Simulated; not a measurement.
# ZnSe (Stilleite, F-43m): modes against uniaxial strain along [110]

Wanted: the shifts of the zone-centre modes of ZnSe (Stilleite, F-43m) with strain.

Method: DFT PBE, scalar-relativistic, plane waves, PAW; PAW set soft_1.

## 1. Set-up

It takes space group F-43m (No. 216, cubic). Conventional cell: a = 5.668 Å, b = 5.668 Å, c = 5.668 Å, α = 90.00°, β = 90.00°, γ = 90.00°. Zn has 4 Se at 2.45 Å nearest. Nearest to Se lie 4 Zn at 2.45 Å. Farther neighbours and most contacts between anions are not listed.

## 2. Relaxation

The cell and atoms are relaxed, since residual forces and stress would shift the frequencies.

input.yaml

```yaml
crystal:
  lattice:
    - [0.0, 2.8338, 2.8338]
    - [2.8338, 0.0, 2.8338]
    - [2.8338, 2.8338, 0.0]
  atoms:
    - { symbol: Zn, position: [0.0, 0.0, 0.0] }
    - { symbol: Se, position: [0.75, 0.75, 0.75] }
kpoints:
  mp_grid: { grid: [8, 8, 8] }
hamiltonian:
  xc: pbe
  pseudopotentials: { kind: paw, paw: { folder: soft_1 } }
scf:
  occupations: { method: gaussian, width: 0.02 }
output:
  forces: true
  stress: true
  eigenvalues: true
relax:
  adjacent_minimum: "off"
  f_tol: 0.005
  max_steps: 80
  cell: { stress_tol: 0.05 }
```

On the command line:

```
> dft run input.yaml --threads 4 --pin off --max-ram 10240MiB --backend cpu --events-out ev --progress --plain --runs-dir out
```

Numbers of over 12 decimals in the logs are rounded to 6 here.

The program printed:

```text
Engine: dft, aarch64-unknown-linux-gnu
Pseudopotentials: kind: paw
Pseudopotential: Zn, paw, valence charge 12, recommended cutoff 420 eV (normal), soft_1/Zn.paw
Pseudopotential: Se, paw, valence charge 16, recommended cutoff 420 eV (normal), soft_1/Se.paw
Functional definition: PBE
  parameter kappa = 0.804
  parameter beta = 0.066725
  exchange = pbe_x(kappa = kappa, mu = beta*pi^2/3)
  correlation = pbe_c(beta = beta)
Crystal: 2 atoms, lattice volume = 45.513 Å³
Basis set: ecut = 420 eV, 893 PW (Γ), exchange–correlation on 54×54×54 points (8 copies of the dense FFT grid, shifted against one another)
Bands: 18, of which v1, the nominal top of the filled ones, is band 14 counted from 1 (13 counted from 0)
Symmetry: 24 space group operations
Space group: F-43m (ITA 216), of the structure as read, at distance tolerance 3.6e-5 Å
k-points: 29 of 512 (time reversal used)
Non-local potential: Zn, projectors of the file, l = 0: 2, l = 1: 2, l = 2: 3, l = 3: 1
Non-local potential: Se, projectors of the file, l = 0: 2, l = 1: 2, l = 2: 3, l = 3: 1
PAW form: soft (Blöchl's): semilocal exchange-correlation on the pseudo side does not see the compensation charge
PAW one-centre angular grid: Zn, 590 points (default); XC on 64 Gauss nodes
PAW one-centre angular grid: Se, 590 points (default); XC on 64 Gauss nodes
Initial density: superposition of atomic densities (chi_scale 0.1, normalization cell, long waves kept (reshape's long-wave potential 0.00 eV rms))
Initial wavefunctions: pseudopotential atomic-orbital guess
Functional: x = pbe(κ = 0.804, μ = 0.219515), c = pbe(β = 0.066725)
SCF iter   1: F=—  HF=-8789.872802 eV  |F-HF|=—  |Δ(HF+E_count)|=         —  Δρ=6.16e-2  dr2=1.06e0  ethr=3.10e-3  ⟨swp⟩=6.2  Hψ=2843  notcnv=0
preconditioner: auto → none  [insulator: Δε(μ)=1.156 eV  Ē_g=12.790 eV  σ=0.020 eV  W_gap=1.00  n_scr=14 (ndim 8)  ℏωp=23.4 eV  f_vac=0.060  D(μ)=0.00/eV (n_scr^D=0)  ε∞_Penn≈4.3]
SCF iter   2: F=—  HF=-8789.629472 eV  |F-HF|=—  |Δ(HF+E_count)|=   2.43e-1  Δρ=2.57e-2  dr2=1.99e-1  ethr=3.10e-3  ⟨swp⟩=3.0  Hψ=1208  notcnv=0
SCF iter   3: F=—  HF=-8789.542984 eV  |F-HF|=—  |Δ(HF+E_count)|=   8.65e-2  Δρ=1.23e-2  dr2=3.65e-2  ethr=7.12e-4  ⟨swp⟩=2.1  Hψ=1104  notcnv=0
SCF iter   4: F=—  HF=-8789.537419 eV  |F-HF|=—  |Δ(HF+E_count)|=   5.57e-3  Δρ=2.80e-3  dr2=2.07e-3  ethr=1.30e-4  ⟨swp⟩=2.0  Hψ=1104  notcnv=0
SCF iter   5: F=—  HF=-8789.537707 eV  |F-HF|=—  |Δ(HF+E_count)|=   2.88e-4  Δρ=1.03e-3  dr2=3.12e-4  ethr=7.38e-6  ⟨swp⟩=2.0  Hψ=899  notcnv=0
SCF iter   6: F=—  HF=-8789.537790 eV  |F-HF|=—  |Δ(HF+E_count)|=   8.29e-5  Δρ=7.90e-5  dr2=2.18e-6  ethr=1.12e-6  ⟨swp⟩=2.0  Hψ=940  notcnv=0
SCF iter   7: F=—  HF=-8789.537789 eV  |F-HF|=—  |Δ(HF+E_count)|=   1.62e-6  Δρ=3.62e-5  dr2=5.31e-7  ethr=7.80e-9  ⟨swp⟩=2.0  Hψ=928  notcnv=0
SCF iter   8: F=-8789.537788 eV  HF=-8789.537788 eV  |F-HF|=3.81e-8  |Δ(HF+E_count)|=   1.33e-7  Δρ=1.39e-5  dr2=4.77e-8  ethr=3.57e-10  ⟨swp⟩=3.0  Hψ=2380  notcnv=0
SCF 1 converged in 8 iterations: F = -8789.537788 eV  dr2 = 4.77e-8
  greatest PAW one-centre occupation: 1.000 electrons in one spin orbital (limit 2), on the Se atom at site 1 (counted from 0), in its partial waves of l = 2
relax step   1: F+E_penalty+E_count = -8789.53778842 eV  Δ(F+E_penalty+E_count) = +0.000e0 eV  max|allowed force component| = 1.174e-16 eV/Å  Δτ_max = 0.0000 Å  P = +2.105 GPa  Ω = 45.513 Å³  (8 SCF iters, dr2 threshold 1.00e-7 eV, accepted)
Crystal: 2 atoms, lattice volume = 46.675 Å³
Basis set: ecut = 420 eV, 941 PW (Γ), exchange–correlation on 54×54×54 points (8 copies of the dense FFT grid, shifted against one another)
Initial density: handed on by an earlier stage of this run
Initial wavefunctions: those handed on with the density
iter 1 solved again at ethr=1.50e-6 eV; its pass at ethr=3.10e-3 eV (dr2=4.20e-4 eV) is discarded
SCF iter   1: F=—  HF=-8789.546817 eV  |F-HF|=—  |Δ(HF+E_count)|=         —  Δρ=8.24e-4  dr2=4.10e-4  ethr=1.50e-6  ⟨swp⟩=2.0  Hψ=3567  notcnv=0
preconditioner: auto → none  [insulator: Δε(μ)=1.192 eV  Ē_g=11.781 eV  σ=0.020 eV  W_gap=1.00  n_scr=14 (ndim 8)  ℏωp=23.1 eV  f_vac=0.127  D(μ)=0.00/eV (n_scr^D=0)  ε∞_Penn≈4.8]
SCF iter   2: F=—  HF=-8789.546749 eV  |F-HF|=—  |Δ(HF+E_count)|=   6.82e-5  Δρ=4.64e-4  dr2=6.81e-5  ethr=1.46e-6  ⟨swp⟩=2.0  Hψ=794  notcnv=0
SCF iter   3: F=—  HF=-8789.546755 eV  |F-HF|=—  |Δ(HF+E_count)|=   5.69e-6  Δρ=2.39e-4  dr2=2.21e-5  ethr=2.43e-7  ⟨swp⟩=2.0  Hψ=754  notcnv=0
SCF iter   4: F=—  HF=-8789.546751 eV  |F-HF|=—  |Δ(HF+E_count)|=   3.17e-6  Δρ=7.86e-5  dr2=1.43e-6  ethr=7.90e-8  ⟨swp⟩=2.0  Hψ=754  notcnv=0
SCF iter   5: F=-8789.546752 eV  HF=-8789.546752 eV  |F-HF|=3.52e-8  |Δ(HF+E_count)|=   2.98e-7  Δρ=1.70e-5  dr2=1.03e-7  ethr=7.14e-10  ⟨swp⟩=3.1  Hψ=2211  notcnv=0
SCF 2 converged in 5 iterations: F = -8789.546752 eV  dr2 = 1.03e-7
relax step   2: F+E_penalty+E_count = -8789.54675183 eV  Δ(F+E_penalty+E_count) = -8.963e-3 eV  max|allowed force component| = 3.665e-17 eV/Å  Δτ_max = 0.0000 Å  P = +0.531 GPa  Ω = 46.675 Å³  energy of the carried Pulay correction = -4.627e-4 eV  (5 SCF iters, dr2 threshold 2.00e-7 eV, accepted)
Crystal: 2 atoms, lattice volume = 47.080 Å³
iter 1 solved again at ethr=2.70e-7 eV; its pass at ethr=3.10e-3 eV (dr2=7.56e-5 eV) is discarded
SCF iter   1: F=—  HF=-8789.547303 eV  |F-HF|=—  |Δ(HF+E_count)|=         —  Δρ=2.79e-4  dr2=4.76e-5  ethr=2.70e-7  ⟨swp⟩=3.1  Hψ=3259  notcnv=0
preconditioner: auto → none  [insulator: Δε(μ)=1.153 eV  Ē_g=11.746 eV  σ=0.020 eV  W_gap=1.00  n_scr=14 (ndim 8)  ℏωp=23.0 eV  f_vac=0.127  D(μ)=0.00/eV (n_scr^D=0)  ε∞_Penn≈4.8]
SCF iter   2: F=—  HF=-8789.547300 eV  |F-HF|=—  |Δ(HF+E_count)|=   3.55e-6  Δρ=1.63e-4  dr2=8.30e-6  ethr=1.70e-7  ⟨swp⟩=2.0  Hψ=694  notcnv=0
SCF iter   3: F=—  HF=-8789.547300 eV  |F-HF|=—  |Δ(HF+E_count)|=   5.61e-7  Δρ=7.91e-5  dr2=2.53e-6  ethr=2.97e-8  ⟨swp⟩=2.0  Hψ=754  notcnv=0
SCF iter   4: F=-8789.547300 eV  HF=-8789.547300 eV  |F-HF|=4.26e-8  |Δ(HF+E_count)|=   1.94e-7  Δρ=2.78e-5  dr2=1.79e-7  ethr=7.14e-10  ⟨swp⟩=3.2  Hψ=2228  notcnv=0
SCF 3 converged in 4 iterations: F = -8789.547300 eV  dr2 = 1.79e-7
relax step   3: F+E_penalty+E_count = -8789.54730020 eV  Δ(F+E_penalty+E_count) = -5.484e-4 eV  max|allowed force component| = 6.361e-17 eV/Å  Δτ_max = 0.0000 Å  P = +0.031 GPa  Ω = 47.080 Å³  energy of the carried Pulay correction = -6.195e-4 eV  (4 SCF iters, dr2 threshold 2.00e-7 eV, accepted)
Basis set: ecut = 420 eV, 941 PW (Γ), exchange–correlation on 60×60×60 points (8 copies of the dense FFT grid, shifted against one another)
Initial wavefunctions: pseudopotential atomic-orbital guess (no wavefunctions were taken with the density)
iter 1 solved again at ethr=1.30e-7 eV; its pass at ethr=3.10e-3 eV (dr2=3.65e-5 eV) is discarded
SCF iter   1: F=—  HF=-8789.537978 eV  |F-HF|=—  |Δ(HF+E_count)|=         —  Δρ=8.39e-4  dr2=1.60e-5  ethr=1.30e-7  ⟨swp⟩=3.0  Hψ=4324  notcnv=0
preconditioner: auto → none  [insulator: Δε(μ)=1.158 eV  Ē_g=11.755 eV  σ=0.020 eV  W_gap=1.00  n_scr=14 (ndim 8)  ℏωp=23.0 eV  f_vac=0.129  D(μ)=0.00/eV (n_scr^D=0)  ε∞_Penn≈4.8]
SCF iter   2: F=—  HF=-8789.545335 eV  |F-HF|=—  |Δ(HF+E_count)|=   7.36e-3  Δρ=4.19e-4  dr2=3.74e-6  ethr=5.72e-8  ⟨swp⟩=2.0  Hψ=877  notcnv=0
SCF iter   3: F=—  HF=-8789.547593 eV  |F-HF|=—  |Δ(HF+E_count)|=   2.26e-3  Δρ=1.47e-4  dr2=6.24e-7  ethr=1.34e-8  ⟨swp⟩=2.0  Hψ=859  notcnv=0
SCF iter   4: F=—  HF=-8789.547891 eV  |F-HF|=—  |Δ(HF+E_count)|=   2.98e-4  Δρ=3.09e-5  dr2=1.22e-7  ethr=2.23e-9  ⟨swp⟩=2.4  Hψ=891  notcnv=0
SCF iter   5: F=—  HF=-8789.547899 eV  |F-HF|=—  |Δ(HF+E_count)|=   8.77e-6  Δρ=1.43e-5  dr2=5.25e-8  ethr=4.36e-10  ⟨swp⟩=2.0  Hψ=782  notcnv=0
SCF iter   6: F=—  HF=-8789.547899 eV  |F-HF|=—  |Δ(HF+E_count)|=   2.45e-8  Δρ=2.48e-6  dr2=1.06e-9  ethr=1.87e-10  ⟨swp⟩=2.0  Hψ=734  notcnv=0
SCF iter   7: F=—  HF=-8789.547899 eV  |F-HF|=—  |Δ(HF+E_count)|=   4.95e-8  Δρ=5.82e-7  dr2=5.91e-11  ethr=3.80e-12  ⟨swp⟩=2.0  Hψ=782  notcnv=0
SCF iter   8: F=-8789.547899 eV  HF=-8789.547899 eV  |F-HF|=1.46e-11  |Δ(HF+E_count)|=   3.65e-9  Δρ=1.03e-7  dr2=8.73e-12  ethr=1.00e-12  ⟨swp⟩=6.0  Hψ=2319  notcnv=0
SCF 4 converged in 8 iterations: F = -8789.547899 eV  dr2 = 8.73e-12
relax step   4: F+E_penalty+E_count = -8789.54789938 eV  Δ(F+E_penalty+E_count) = -5.992e-4 eV  max|allowed force component| = 3.874e-17 eV/Å  Δτ_max = 0.0000 Å  P = +0.029 GPa  Ω = 47.080 Å³  stress off target by 2.88e-2 GPa  SCF on the basis re-selected at this cell (its energy is not comparable with the rows above)  (8 SCF iters)
basis re-selected at this cell: Δ(F+E_penalty+E_count) = -5.992e-4 eV, ΔP = -0.002 GPa vs the last step (what re-selecting the basis moved, of the pressure what is left beyond the Pulay correction that the steps carried, after the strain that the cell walked since its last selection, with what the two solves' SCF thresholds leave and, on support functions, any second-order correction that the steps lacked; it is no measure of the basis error at this ecutwfc). The dense FFT grid was sized anew with the basis: this SCF ran on 30×30×30 points, the steps before it on 27×27×27, so part of this shift can come from that change (see relax.cell in the input reference). [rest of the remark cut]
SCF converged after 8 iterations
Free energy (F): -8789.547899 eV
Harris-Foulkes:  -8789.547899 eV  (|F-HF|=1.46e-11)
Internal energy: -8789.547899 eV  (E = F + TS)
E sigma→0 (E₀):  -8789.547899 eV
Fermi energy:    6.669974 eV
--- Per-component energies (eV) ---
  E_band       = -398.135052
  E_kinetic    = 257.385907
  E_local      = -4890.697172  (includes V_loc(G=0)·N_el)
  E_nonlocal   = 466.264029
  E_hartree    = 2259.346334
  E_xc         = -163.119557
  E_vxc        = -140.837959  (∫ρ·V_xc dr)
  E_paw        = -4028.304619  (= ΣΔE_a)
  E_vpaw       = -608.942093  (= ΣTr[D̂ρ^β])
  E_aug_tail   = -0.000621  (compensation charges beyond the density's cutoff)
  E_ewald      = -2690.422201
  E_smearing   = -0.000000  (= −TS)
  E_closure    = 0.000000  (closes the sum)
  Σ components = -8789.547899   (vs F -8789.547899, Δ=0.00e0)
--- Forces (eV/Å), atoms counted from 1 ---
  atom   1  Zn    -0.00000000     0.00000000     0.00000000
  atom   2  Se     0.00000000    -0.00000000    -0.00000000
  max |Σ_I F_I| component: 7.05e-17 eV/Å
--- Stress (GPa, compression-positive) ---
        0.028793       0.000000       0.000000
       -0.000000       0.028793       0.000000
        0.000000       0.000000       0.028793
  P = ⅓ Tr σ = 0.0288 GPa (0.288 kbar)
--- Band table (eV; the first three rows and the last of 29) ---
  k-point 0: bands = [... 10 lower, 0.0092, 6.0942, 6.0942, 6.0942, 7.2454, 11.9113, 11.9113, 11.9113]
  k-point 1: bands = [... 10 lower, 0.0080, 4.7983, 5.9515, 5.9515, 8.2398, 11.8267, 12.1537, 12.1537]
  k-point 2: bands = [... 10 lower, 0.0094, 3.1344, 5.6451, 5.6451, 8.7493, 12.5218, 12.5218, 12.5605]
  k-point 28: bands = [... 10 lower, 0.2833, 1.5714, 3.4700, 3.5867, 11.4819, 11.5778, 12.9862, 13.8100]
--- Relaxed structure (3 steps of the walk, 3 accepted, 1 SCFs on fresh bases) ---
  F+E_penalty+E_count = -8789.54789938 eV   max|allowed force component| = 3.874e-17 eV/Å   (the final SCF, on the basis selected at the relaxed cell)
  cell:  # Å, volume = 47.0798 Å³
    - [0, 2.865947, 2.865947]
    - [2.865947, 0, 2.865947]
    - [2.865947, 2.865947, 0]
  atoms:
    - { symbol: Zn, position: [0, 0, 0] }
    - { symbol: Se, position: [0.750000, 0.750000, 0.750000] }
```

Wall time 2.7 s (4 threads of Arm Neoverse V2, shared host); peak memory 0.36 GiB; 9.5 s of CPU time.

Step by step:

```tsv
step	energy less that of the first step (eV)	largest force component (eV/Å)	pressure (GPa)	volume (Å³)
1	0.0000	0.0000	2.11	45.51
2	-0.0090	0.0000	0.53	46.67
3	-0.0095	0.0000	0.03	47.08
4*	-0.0101	0.0000	0.03	47.08
```

Relaxation steps marked * repeat the geometry before them on a plane-wave basis chosen anew for their cell, so energy and pressure can jump there.

The run keeps the 24 symmetry operations that it works with, so distortions that break them were not tested.

```tsv
conventional cell, symmetrised	before	after	change
a (Å)	5.668	5.732	+1.1 %
b (Å)	5.668	5.732	+1.1 %
c (Å)	5.668	5.732	+1.1 %
volume (Å³/atom)	22.76	23.54	+3.4 %
```

The relaxed structure:

```
Zn Se
1.0
     0.00000    2.86595    2.86595
     2.86595    0.00000    2.86595
     2.86595    2.86595    0.00000
Zn Se
1 1
Direct
  0.00000 0.00000 0.00000
  0.75000 0.75000 0.75000
```

This step gave:

```yaml
pressure: 0.02879 GPa
gap_on_the_k_mesh: 1.151 eV
volume_per_atom: 23.54 Å³
```

In this step the volume went from 22.76 to 23.54 Å³/atom.

## 3. Tight relaxation

A first tight relaxation and response on 8×8×8 k points, not shown, drew a warning on the mesh, so the tight relaxation is repeated on 12×12×12 points.

input.yaml

```yaml
crystal:
  lattice:
    - [0.0, 2.8663144936, 2.8663144936]
    - [2.8663144936, 0.0, 2.8663144936]
    - [2.8663144936, 2.8663144936, 0.0]
  atoms:
    - { symbol: Zn, position: [0.0, 0.0, 0.0] }
    - { symbol: Se, position: [0.75, 0.75, 0.75] }
kpoints:
  mp_grid: { grid: [12, 12, 12] }
hamiltonian:
  xc: pbe
  pseudopotentials: { kind: paw, paw: { folder: soft_1 } }
scf:
  occupations: { method: fixed }
output:
  forces: true
  stress: true
  eigenvalues: true
  write_density: true
  write_potential: true
  elf: true
  volumetric_format: npy
relax:
  adjacent_minimum: "off"
  f_tol: 0.001
  max_steps: 60
  cell: { stress_tol: 0.01 }
```

The program printed:

```text
[...]
Crystal: 2 atoms, lattice volume = 47.098 Å³
Basis set: ecut = 420 eV, 941 PW (Γ), exchange–correlation on 60×60×60 points (8 copies of the dense FFT grid, shifted against one another)
Bands: 18, of which v1, the nominal top of the filled ones, is band 14 counted from 1 (13 counted from 0)
Symmetry: 24 space group operations
[...]
k-points: 72 of 1728 (time reversal used)
[...]
k-point 71: bands = [... 10 lower, 0.2790, 1.5679, 3.4660, 3.5829, 11.4747, 11.5723, 12.9802, 13.8046]
--- Relaxed structure (1 steps of the walk, 1 accepted, 1 SCFs on fresh bases) ---
[...]
cell:  # Å, volume = 47.0979 Å³
    - [0.0, 2.8663144936, 2.8663144936]
    - [2.8663144936, 0.0, 2.8663144936]
    - [2.8663144936, 2.8663144936, 0.0]
  atoms:
    - { symbol: Zn, position: [0.0, 0.0, 0.0] }
    - { symbol: Se, position: [0.750000, 0.750000, 0.750000] }
[key lines of the parts left out:]
SCF converged after 6 iterations
Free energy (F): -8789.548652 eV
Fermi energy:    6.088519 eV
P = ⅓ Tr σ = 0.0071 GPa (0.071 kbar)
```

Elapsed: 3.3 s, on 4 threads; peak memory 0.42 GiB; 12 s of CPU time.

Little changed from the start: no atom moved by 0.005 Å and no cell edge by 0.1 %.

This step gave:

```yaml
pressure: 0.007081 GPa
gap_on_the_k_mesh: 1.150 eV
volume_per_atom: 23.55 Å³
```

ELF in the ac plane of a cell with a along [110], b along [-110] and c along [001] of the cube at fractional y = 0.000, with atoms of Zn and Se within 0.2 Å of it. It is the smooth field of the valence electrons, not physical close to the nuclei.

Values, 9 rows by 16 columns, each cell a mean:
```
0.04 0.14 0.17 0.18 0.18 0.17 0.16 0.06 0.04 0.14 0.17 0.18 0.18 0.17 0.16 0.06
0.16 0.15 0.09 0.03 0.02 0.07 0.14 0.16 0.16 0.15 0.09 0.03 0.02 0.07 0.14 0.16
0.10 0.07 0.03 0.01 0.01 0.02 0.05 0.09 0.10 0.07 0.03 0.01 0.01 0.02 0.05 0.09
0.02 0.02 0.04 0.09 0.10 0.05 0.02 0.02 0.02 0.02 0.04 0.09 0.10 0.05 0.02 0.02
0.01 0.08 0.32 0.53 0.56 0.41 0.14 0.02 0.01 0.08 0.32 0.53 0.56 0.41 0.14 0.02
0.06 0.36 0.67 0.70 0.68 0.71 0.50 0.12 0.06 0.36 0.67 0.70 0.68 0.71 0.50 0.12
0.16 0.54 0.75 0.39 0.24 0.70 0.67 0.24 0.16 0.54 0.75 0.39 0.24 0.70 0.67 0.24
0.14 0.34 0.75 0.67 0.60 0.78 0.49 0.17 0.14 0.34 0.75 0.67 0.60 0.78 0.49 0.17
0.01 0.12 0.38 0.65 0.67 0.51 0.18 0.03 0.01 0.12 0.38 0.65 0.67 0.51 0.18 0.03
```
Columns run along a (8.1 Å), rows up along c (5.7 Å), edges of the conventional cell, whose origin can differ from the input's. Atoms in or near the plane, at fractional coordinates: Zn at (0.50, 0.00), Zn at (0.00, 0.00), Se at (0.75, 0.25), Se at (0.25, 0.25).

Electrostatic potential energy in the ac plane of a cell with a along [110], b along [-110] and c along [001] of the cube at fractional y = 0.000, with atoms of Zn and Se within 0.2 Å of it. With pseudopotentials it is smooth inside the atoms' cores, unlike the true potential.

Ten even steps from '_' (-49 eV) to '@' (11 eV), each cell a mean:
```
__..**@@@@@@@@@@@@++..____--%%@@@@@@@@@@%%--__
::==%%@@@@@@@@@@@@%%==::--**@@@@@@@@@@@@@@**--
##%%@@@@@@@@@@@@@@@@%%##%%@@@@@@@@@@@@@@@@@@%%
@@@@@@@@@@@@@@@@@@@@@@@@@@@@@@@@@@@@@@@@@@@@@@
@@@@@@@@@@@@@@@@@@@@@@@@@@@@@@@@@@@@@@@@@@@@@@
@@@@@@@@@@@@@@@@@@@@@@@@@@@@@@@@@@@@@@@@@@@@@@
@@@@@@@@@@@@@@@@@@@@@@@@@@@@@@@@@@@@@@@@@@@@@@
@@@@@@@@@@@@@@@@@@@@@@@@@@@@@@@@@@@@@@@@@@@@@@
@@@@@@@@@@%%%%@@@@@@@@@@@@@@@@@@@@%%@@@@@@@@@@
@@@@@@%%##****##@@@@@@@@@@@@@@%%******%%@@@@@@
@@@@@@##**####**##@@@@@@@@@@%%**##%%##**%%@@@@
@@@@@@**##@@@@##**@@@@@@@@@@%%**@@@@@@**%%@@@@
@@@@%%####@@@@####@@@@@@@@@@%%**%%@@%%**%%@@@@
++##%%%%********%%%%##++**%%%%##******##%%%%**
__::##%%%%####%%%%##::__..==%%%%%%##%%%%%%==..
____++%%@@@@@@@@%%++______::##@@@@@@@@@@##::__
```
Columns run along a (8.1 Å; values clipped at the 3rd and 97th percentile), rows up along c (5.7 Å), edges of the conventional cell, whose origin can differ from the input's. Atoms in or near the plane, at fractional coordinates: Zn at (0.50, 0.00), Zn at (0.00, 0.00), Se at (0.75, 0.25), Se at (0.25, 0.25).

Valence density in the ac plane of a cell with a along [110], b along [-110] and c along [001] of the cube at fractional y = 0.000, with atoms of Zn and Se within 0.2 Å of it. It is the smooth field of the valence electrons, not physical close to the nuclei.

Ten steps, logarithmic in the rise over the least value, from '_' (0 e/Å³) to '@' (43 e/Å³), each cell a mean:
```
%%++..____________..++%%##--..__________..--##
--::..____________..::----..______________..--
..____________________....__________________..
______________________________________________
______________________________________________
______________________________________________
______________________________________________
______________________________________________
__________....__________________......________
______....::::....____________..::::::..______
______..--****--..__________..::++**++::..____
____..::++@@@@++::..________..--##@@##--..____
____..::==%%%%==::..________..--**%%**--..____
::......::====::......::......::--==--::......
**--................--**++::..............::++
@@**::..________..::**@@%%--..__________..--%%
```
Columns run along a (8.1 Å), rows up along c (5.7 Å), edges of the conventional cell, whose origin can differ from the input's. Atoms in or near the plane, at fractional coordinates: Zn at (0.50, 0.00), Zn at (0.00, 0.00), Se at (0.75, 0.25), Se at (0.25, 0.25).

The forces vanish by symmetry and the pressure is 0.007 GPa, within the tolerances set. The cell now holds 23.55 Å³/atom.

(Part 1 of 3 ends here.)

[Logs are printed without paths, hosts, clocks, repeated set-up lines and the standing remarks that a program may print on its own settings, such as how far it seeks lower states.]

[Hosts, paths, dates, database ids (printed as entryN), source tags and the programs' standing remarks are cut or masked in the printed files.]
